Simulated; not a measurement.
# ZrO2 (Pca2_1): the host for defect calculations

Aim: the runs on the perfect crystal ZrO2 (Pca2_1) that a defect calculation needs first.

Method: plane-wave PAW DFT, PBEsol; relaxation of the host's cell and atoms; PAW set soft_1, in the first sound run; inputs show where later runs differ.

**1. The structure**

The structure is orthorhombic, space group Pca2_1 (No. 29). Conventional cell: a = 5.283 Å, b = 5.075 Å, c = 5.101 Å, α = 90.00°, β = 90.00°, γ = 90.00°. Zr has 7 O at 2.04 to 2.27 Å nearest. Nearest to O lie 4 Zr at 2.13 to 2.27 Å. O has 3 Zr at 2.04 to 2.16 Å nearest. Farther neighbours and most contacts between anions are not listed.

**2. Host cell relaxation**

Cell and atoms are relaxed together, until forces and stress fall under their thresholds.

cell/input.yaml

```yaml
crystal:
  lattice:
    - [5.2834025, 0.0, 0.0]
    - [0.0, 5.0746665, 0.0]
    - [0.0, 0.0, 5.101108]
  atoms:
    - { symbol: Zr, position: [0.03027406, 0.73353745, 0.74905537] }
    - { symbol: Zr, position: [0.53027406, 0.26646255, 0.74905537] }
    - { symbol: Zr, position: [0.96972594, 0.26646255, 0.24905537] }
    - { symbol: Zr, position: [0.46972594, 0.73353745, 0.24905537] }
    - { symbol: O, position: [0.2298769, 0.46329811, 0.50083504] }
    - { symbol: O, position: [0.36503085, 0.93263965, 0.60611058] }
    - { symbol: O, position: [0.86503085, 0.06736035, 0.60611058] }
    - { symbol: O, position: [0.7298769, 0.53670189, 0.50083504] }
    - { symbol: O, position: [0.13496915, 0.93263965, 0.10611058] }
    - { symbol: O, position: [0.7701231, 0.53670189, 0.00083504] }
    - { symbol: O, position: [0.63496915, 0.06736035, 0.10611058] }
    - { symbol: O, position: [0.2701231, 0.46329811, 0.00083504] }
basis:
  ecutwfc: 420
  xc_grid: 2
hamiltonian:
  xc: pbesol
  pseudopotentials: { kind: paw, paw: { folder: soft_1 }, xc_functional: pbe }
kpoints:
  mp_grid: { grid: [5, 6, 6] }
scf:
  occupations: { method: fixed }
  max_iter: 100
relax:
  f_tol: 0.005
  max_steps: 60
  cell: {}
output:
  forces: true
  stress: true
checkpoint:
  write: "../cell.run"
  compress: false
  write_wavefunctions: false
  write_every: 100000
```

Launch:

```bash
> dft run input.yaml --threads 8 --pin off --max-ram 22609MiB --backend cpu --events-out ev --progress --plain --runs-dir out
```

Numbers of over 12 decimals in the logs are rounded to 6 here.

The program printed:

```text
[... repeated set-up lines and file paths are left out, and long positions are rounded to six places ...]
Engine: dft, aarch64-unknown-linux-gnu
Pseudopotentials: kind: paw
Pseudopotential: Zr, paw, valence charge 12, recommended cutoff 420 eV (normal), soft_1/Zr.paw
Pseudopotential: O, paw, valence charge 6, recommended cutoff 420 eV (normal), soft_1/O.paw
Functional definition: PBEsol
  exchange = pbesol_x
  correlation = pbesol_c
Crystal: 12 atoms, lattice volume = 136.768 Å³
Basis set: ecut = 420 eV, 2641 PW (Γ), exchange–correlation on 72×72×72 points (8 copies of the dense FFT grid, shifted against one another)
Bands: 60, of which v1, the nominal top of the filled ones, is band 48 counted from 1 (47 counted from 0)
Symmetry: 4 space group operations
Space group: Pca21 (ITA 29), of the structure as read, at distance tolerance 5.2e-5 Å
k-points: 48 of 180 (time reversal used)
Non-local potential: Zr, projectors of the file, l = 0: 3, l = 1: 2, l = 2: 2, l = 3: 1
Non-local potential: O, projectors of the file, l = 0: 2, l = 1: 2, l = 2: 1
PAW form: soft (Blöchl's): semilocal exchange-correlation on the pseudo side does not see the compensation charge
PAW frozen core: Zr, regenerated for the run's functional, and the local potential with it (the file was generated under x = pbe(κ = 0.804, μ = 0.219515), c = pbe(β = 0.066725))
PAW frozen core: O, regenerated for the run's functional, and the local potential with it (the file was generated under x = pbe(κ = 0.804, μ = 0.219515), c = pbe(β = 0.066725))
PAW one-centre angular grid: Zr, 590 points (default); XC on 64 Gauss nodes
PAW one-centre angular grid: O, 110 points (default); XC on 64 Gauss nodes
Initial density: superposition of atomic densities (chi_scale 0.1, normalization cell, long waves kept (reshape's long-wave potential 0.01 eV rms))
Initial wavefunctions: pseudopotential atomic-orbital guess
Functional: x = pbesol(κ = 0.804, μ = 0.123457), c = pbesol(β = 0.046)
SCF iter   1: F=—  HF=-21023.186348 eV  |F-HF|=—  |Δ(HF+E_count)|=         —  Δρ=5.18e-2  dr2=2.99e0  ethr=3.10e-3  ⟨swp⟩=3.1  Hψ=9434  notcnv=0  defer=362
preconditioner: auto → Resta (q_TF=auto, 2.572 Å⁻¹)  ε∞=4.2  [insulator: Δε(μ)=3.740 eV  Ē_g=16.671 eV  n_scr=32 (ndim 8)  ℏωp=29.8 eV  f_vac=0.000  ε∞_Penn≈4.2]
SCF iter   2: F=—  HF=-21023.036504 eV  |F-HF|=—  |Δ(HF+E_count)|=   1.50e-1  Δρ=3.08e-2  dr2=9.52e-1  ethr=3.10e-3  ⟨swp⟩=2.0  Hψ=3376  notcnv=0  defer=464
SCF iter   3: F=—  HF=-21023.025253 eV  |F-HF|=—  |Δ(HF+E_count)|=   1.13e-2  Δρ=1.35e-2  dr2=2.53e-1  ethr=9.92e-4  ⟨swp⟩=2.0  Hψ=3887  notcnv=0  defer=289
automatic band count: iteration 3 solves 57 bands in place of 60: the levels show a gap, and the empty bands left out lie too high to hold charge; the band table lists the bands solved (type scf.n_extra_bands for more)
SCF iter   4: F=—  HF=-21022.977403 eV  |F-HF|=—  |Δ(HF+E_count)|=   4.78e-2  Δρ=2.91e-3  dr2=9.03e-3  ethr=2.64e-4  ⟨swp⟩=2.0  Hψ=4336  notcnv=0  defer=335
SCF iter   5: F=—  HF=-21022.983004 eV  |F-HF|=—  |Δ(HF+E_count)|=   5.60e-3  Δρ=7.29e-4  dr2=6.00e-4  ethr=9.40e-6  ⟨swp⟩=2.0  Hψ=3930  notcnv=0  defer=336
SCF iter   6: F=—  HF=-21022.983219 eV  |F-HF|=—  |Δ(HF+E_count)|=   2.14e-4  Δρ=6.07e-4  dr2=4.13e-4  ethr=6.25e-7  ⟨swp⟩=2.0  Hψ=4211  notcnv=0  defer=331
SCF iter   7: F=—  HF=-21022.983160 eV  |F-HF|=—  |Δ(HF+E_count)|=   5.87e-5  Δρ=9.60e-5  dr2=1.11e-5  ethr=4.30e-7  ⟨swp⟩=2.0  Hψ=3971  notcnv=0  defer=173
SCF iter   8: F=—  HF=-21022.983098 eV  |F-HF|=—  |Δ(HF+E_count)|=   6.20e-5  Δρ=1.54e-5  dr2=2.65e-7  ethr=1.15e-8  ⟨swp⟩=2.0  Hψ=4097  notcnv=0  defer=147
SCF iter   9: F=-21022.983098 eV  HF=-21022.983098 eV  |F-HF|=2.19e-9  |Δ(HF+E_count)|=   3.20e-7  Δρ=2.72e-6  dr2=9.04e-9  ethr=1.04e-10  ⟨swp⟩=4.0  Hψ=9840  notcnv=0
SCF 1 converged in 9 iterations: F = -21022.983098 eV  dr2 = 9.04e-9
  greatest PAW one-centre occupation: 0.996 electrons in one spin orbital (limit 2), on the Zr atom at site 2 (counted from 0), in its partial waves of l = 0
relax step   1: F+E_penalty+E_count = -21022.98309829 eV  Δ(F+E_penalty+E_count) = +0.000e0 eV  max|allowed force component| = 5.918e-2 eV/Å  Δτ_max = 0.0000 Å  P = -3.419 GPa  Ω = 136.768 Å³  (9 SCF iters, dr2 threshold 1.00e-7 eV, accepted)
[... the SCF cycles and remarks between the steps are left out from here to the last step ...]
relax step   2: F+E_penalty+E_count = -21023.01014232 eV  Δ(F+E_penalty+E_count) = -2.704e-2 eV  max|allowed force component| = 4.196e-2 eV/Å  Δτ_max = 0.0053 Å  P = +0.862 GPa  Ω = 134.350 Å³  energy of the carried Pulay correction = +6.588e-3 eV  (5 SCF iters, dr2 threshold 1.20e-6 eV, accepted)
relax step   3: F+E_penalty+E_count = -21023.01047753 eV  Δ(F+E_penalty+E_count) = -3.352e-4 eV  max|allowed force component| = 3.025e-2 eV/Å  Δτ_max = 0.0035 Å  P = +0.032 GPa  Ω = 134.783 Å³  energy of the carried Pulay correction = +5.402e-3 eV  (4 SCF iters, dr2 threshold 1.20e-6 eV, accepted)
relax step   4: F+E_penalty+E_count = -21023.01126050 eV  Δ(F+E_penalty+E_count) = -7.830e-4 eV  max|allowed force component| = 6.117e-2 eV/Å  Δτ_max = 0.0131 Å  P = -0.030 GPa  Ω = 134.623 Å³  energy of the carried Pulay correction = +5.838e-3 eV  (7 SCF iters, dr2 threshold 5.72e-8 eV, accepted)
relax step   5: F+E_penalty+E_count = -21023.01159510 eV  Δ(F+E_penalty+E_count) = -3.346e-4 eV  max|allowed force component| = 2.009e-2 eV/Å  Δτ_max = 0.0037 Å  P = -0.026 GPa  Ω = 134.669 Å³  energy of the carried Pulay correction = +5.714e-3 eV  (5 SCF iters, dr2 threshold 2.34e-7 eV, accepted)
relax step   6: F+E_penalty+E_count = -21023.01169996 eV  Δ(F+E_penalty+E_count) = -1.049e-4 eV  max|allowed force component| = 2.221e-3 eV/Å  Δτ_max = 0.0011 Å  P = +0.004 GPa  Ω = 134.658 Å³  energy of the carried Pulay correction = +5.745e-3 eV  (5 SCF iters, dr2 threshold 2.52e-8 eV, accepted)
relax step   7: F+E_penalty+E_count = -21023.00643572 eV  Δ(F+E_penalty+E_count) = +5.264e-3 eV  max|allowed force component| = 2.105e-3 eV/Å  Δτ_max = 0.0000 Å  P = -0.073 GPa  Ω = 134.658 Å³  stress off target by 8.81e-2 GPa  SCF on the basis re-selected at this cell (its energy is not comparable with the rows above)  (6 SCF iters)
relax step   8: F+E_penalty+E_count = -21023.00657725 eV  Δ(F+E_penalty+E_count) = -1.415e-4 eV  max|allowed force component| = 7.192e-4 eV/Å  Δτ_max = 0.0006 Å  P = -0.002 GPa  Ω = 134.611 Å³  energy of the carried Pulay correction = +1.270e-4 eV  (4 SCF iters, dr2 threshold 1.94e-8 eV, accepted)
iter 1 solved again at ethr=2.01e-8 eV; its pass at ethr=3.10e-3 eV (dr2=1.93e-5 eV) is discarded
SCF iter   1: F=—  HF=-21023.006451 eV  |F-HF|=—  |Δ(HF+E_count)|=         —  Δρ=4.38e-6  dr2=1.12e-8  ethr=2.01e-8  ⟨swp⟩=3.0  Hψ=17444  notcnv=0  defer=480
SCF iter   2: F=—  HF=-21023.006439 eV  |F-HF|=—  |Δ(HF+E_count)|=   1.19e-5  Δρ=2.92e-6  dr2=4.99e-9  ethr=1.16e-11  ⟨swp⟩=3.0  Hψ=5414  notcnv=0  defer=438
SCF iter   3: F=—  HF=-21023.006439 eV  |F-HF|=—  |Δ(HF+E_count)|=   1.84e-9  Δρ=1.36e-6  dr2=2.35e-9  ethr=5.19e-12  ⟨swp⟩=2.0  Hψ=4150  notcnv=0  defer=438
SCF iter   4: F=—  HF=-21023.006439 eV  |F-HF|=—  |Δ(HF+E_count)|=  4.00e-11  Δρ=4.87e-7  dr2=1.58e-10  ethr=2.45e-12  ⟨swp⟩=2.0  Hψ=3720  notcnv=0  defer=438
SCF iter   5: F=-21023.006439 eV  HF=-21023.006439 eV  |F-HF|=3.64e-12  |Δ(HF+E_count)|=  2.91e-11  Δρ=2.45e-7  dr2=3.31e-11  ethr=1.00e-12  ⟨swp⟩=4.0  Hψ=8573  notcnv=0
SCF 9 converged in 5 iterations: F = -21023.006439 eV  dr2 = 3.31e-11
relax step   9: F+E_penalty+E_count = -21023.00643886 eV  Δ(F+E_penalty+E_count) = +1.384e-4 eV  max|allowed force component| = 6.893e-4 eV/Å  Δτ_max = 0.0000 Å  P = -0.003 GPa  Ω = 134.611 Å³  stress off target by 4.53e-3 GPa  SCF on the basis re-selected at this cell (its energy is not comparable with the rows above)  (5 SCF iters)
basis re-selected at this cell: Δ(F+E_penalty+E_count) = +1.384e-4 eV, ΔP = -0.001 GPa vs the last step (what re-selecting the basis moved, of the pressure what is left beyond the Pulay correction that the steps carried, after the strain that the cell walked [...]
SCF converged after 5 iterations
Free energy (F): -21023.006439 eV
Harris-Foulkes:  -21023.006439 eV  (|F-HF|=3.64e-12)
Internal energy: -21023.006439 eV  (E = F + TS)
E sigma→0 (E₀):  -21023.006439 eV
Fermi energy:    11.142298 eV
--- Per-component energies (eV) ---
  E_band       = -302.270510
  E_kinetic    = 2619.196374
  E_local      = -4590.182171  (includes V_loc(G=0)·N_el)
  E_nonlocal   = 714.931731
  E_hartree    = 1571.897347
  E_xc         = -1187.853679
  E_vxc        = -1465.361899  (∫ρ·V_xc dr)
  E_paw        = -12892.295761  (= ΣΔE_a)
  E_vpaw       = -724.655081  (= ΣTr[D̂ρ^β])
  E_aug_tail   = 0.006117  (compensation charges beyond the density's cutoff)
  E_ewald      = -7259.651583
  E_core_change = 0.945187  (= ΣΔE_core)
  E_smearing   = -0.000000  (= −TS)
  E_closure    = 0.000000  (closes the sum)
  Σ components = -21023.006439   (vs F -21023.006439, Δ=0.00e0)
--- Forces (eV/Å), atoms counted from 1 ---
  atom   1  Zr    -0.00006672     0.00068926    -0.00047264
  atom   2  Zr    -0.00006672    -0.00068926    -0.00047264
  atom   3  Zr     0.00006672    -0.00068926    -0.00047264
  atom   4  Zr     0.00006672     0.00068926    -0.00047264
  atom   5  O      0.00026193     0.00051681     0.00008849
  atom   6  O     -0.00027924     0.00026397     0.00038445
  atom   7  O     -0.00027924    -0.00026397     0.00038445
  atom   8  O      0.00026193    -0.00051681     0.00008849
  atom   9  O      0.00027924     0.00026397     0.00038445
  atom  10  O     -0.00026193    -0.00051681     0.00008849
  atom  11  O      0.00027924    -0.00026397     0.00038445
  atom  12  O     -0.00026193     0.00051681     0.00008849
  max |Σ_I F_I| component: 1.18e-6 eV/Å
--- Stress (GPa, compression-positive) ---
       -0.002627       0.000000       0.000000
        0.000000      -0.002132       0.000000
        0.000000       0.000000      -0.004528
  P = ⅓ Tr σ = -0.0031 GPa (-0.031 kbar)
--- Relaxed structure (7 steps of the walk, 7 accepted, 2 SCFs on fresh bases) ---
  F+E_penalty+E_count = -21023.00643886 eV   max|allowed force component| = 6.893e-4 eV/Å   (the final SCF, on the basis selected at the relaxed cell)
  cell:  # Å, volume = 134.6111 Å³
    - [5.256872, 0.0, 0.0]
    - [0.0, 5.050075, 0.0]
    - [0.0, 0.0, 5.070555]
  atoms:
    - { symbol: Zr, position: [0.031275, 0.732827, 0.747325] }
    - { symbol: Zr, position: [0.531275, 0.267173, 0.747325] }
    - { symbol: Zr, position: [0.968725, 0.267173, 0.247325] }
    - { symbol: Zr, position: [0.468725, 0.732827, 0.247325] }
    - { symbol: O, position: [0.231857, 0.461883, 0.500077] }
    - { symbol: O, position: [0.367140, 0.930045, 0.608599] }
    - { symbol: O, position: [0.867140, 0.069955, 0.608599] }
    - { symbol: O, position: [0.731857, 0.538117, 0.500077] }
    - { symbol: O, position: [0.132860, 0.930045, 0.108599] }
    - { symbol: O, position: [0.768143, 0.538117, 7.718973120736656e-5] }
    - { symbol: O, position: [0.632860, 0.069955, 0.108599] }
    - { symbol: O, position: [0.268143, 0.461883, 7.718973120736656e-5] }
```

Run time: 35 s. Hardware: 8 threads of Arm Neoverse V2, shared host; peak memory 0.79 GiB.

Relaxation path:

| step | energy less that of the first step (eV) | largest force component (eV/Å) | pressure (GPa) | volume (Å³) |
| --- | --- | --- | --- | --- |
| 1 | 0.0000 | 0.0592 | -3.42 | 136.77 |
| 2 | -0.0270 | 0.0420 | 0.86 | 134.35 |
| 3 | -0.0274 | 0.0303 | 0.03 | 134.78 |
| 4 | -0.0282 | 0.0612 | -0.03 | 134.62 |
| 5 | -0.0285 | 0.0201 | -0.03 | 134.67 |
| 6 | -0.0286 | 0.0022 | 0.00 | 134.66 |
| 7 | -0.0233 | 0.0021 | -0.07 | 134.66 |
| 8 | -0.0235 | 0.0007 | 0.00 | 134.61 |
| 9* | -0.0233 | 0.0007 | 0.00 | 134.61 |

Relaxation steps marked * repeat the geometry before them on a plane-wave basis chosen anew for their cell, so energy and pressure can jump there. The log counts 2 steps on a newly chosen plane-wave basis, not all of them marked here; energy and pressure can jump at such steps.

The run keeps the 4 symmetry operations that it works with, so distortions that break them were not tested.

| conventional cell, symmetrised | before | after | change |
| --- | --- | --- | --- |
| a (Å) | 5.283 | 5.257 | -0.5 % |
| b (Å) | 5.075 | 5.050 | -0.5 % |
| c (Å) | 5.101 | 5.071 | -0.6 % |
| volume (Å³/atom) | 11.40 | 11.22 | -1.6 % |

The atoms that moved most (Å, as changes of fractional coordinates times the final cell):

| atom | dx | dy | dz | length |
| --- | --- | --- | --- | --- |
| O6 | 0.011 | -0.013 | 0.013 | 0.021 |
| O9 | -0.011 | -0.013 | 0.013 | 0.021 |
| O11 | -0.011 | 0.013 | 0.013 | 0.021 |
| O7 | 0.011 | 0.013 | 0.013 | 0.021 |
| O8 | 0.010 | 0.007 | -0.004 | 0.013 |
| O10 | -0.010 | 0.007 | -0.004 | 0.013 |
| O5 | 0.010 | -0.007 | -0.004 | 0.013 |
| O12 | -0.010 | -0.007 | -0.004 | 0.013 |

This step gave:

```
pressure : -0.003096 GPa
```

The relaxation ends with a largest force component of 6.9e-4 eV/Å and a pressure of 0.00 GPa.

(Part 1 of 4 ends here.)

[Logs are printed without paths, hosts, clocks, repeated set-up lines and the standing remarks that a program may print on its own settings, such as how far it seeks lower states.]

[Hosts, paths, dates, database ids (printed as entryN), source tags and the programs' standing remarks are cut or masked in the printed files.]

[Runs of the host that timed out are not shown.]

[For some hosts the program warned that the k-mesh of the response run may be too coarse for force constants and the static dielectric constant; such warnings are not always shown.]
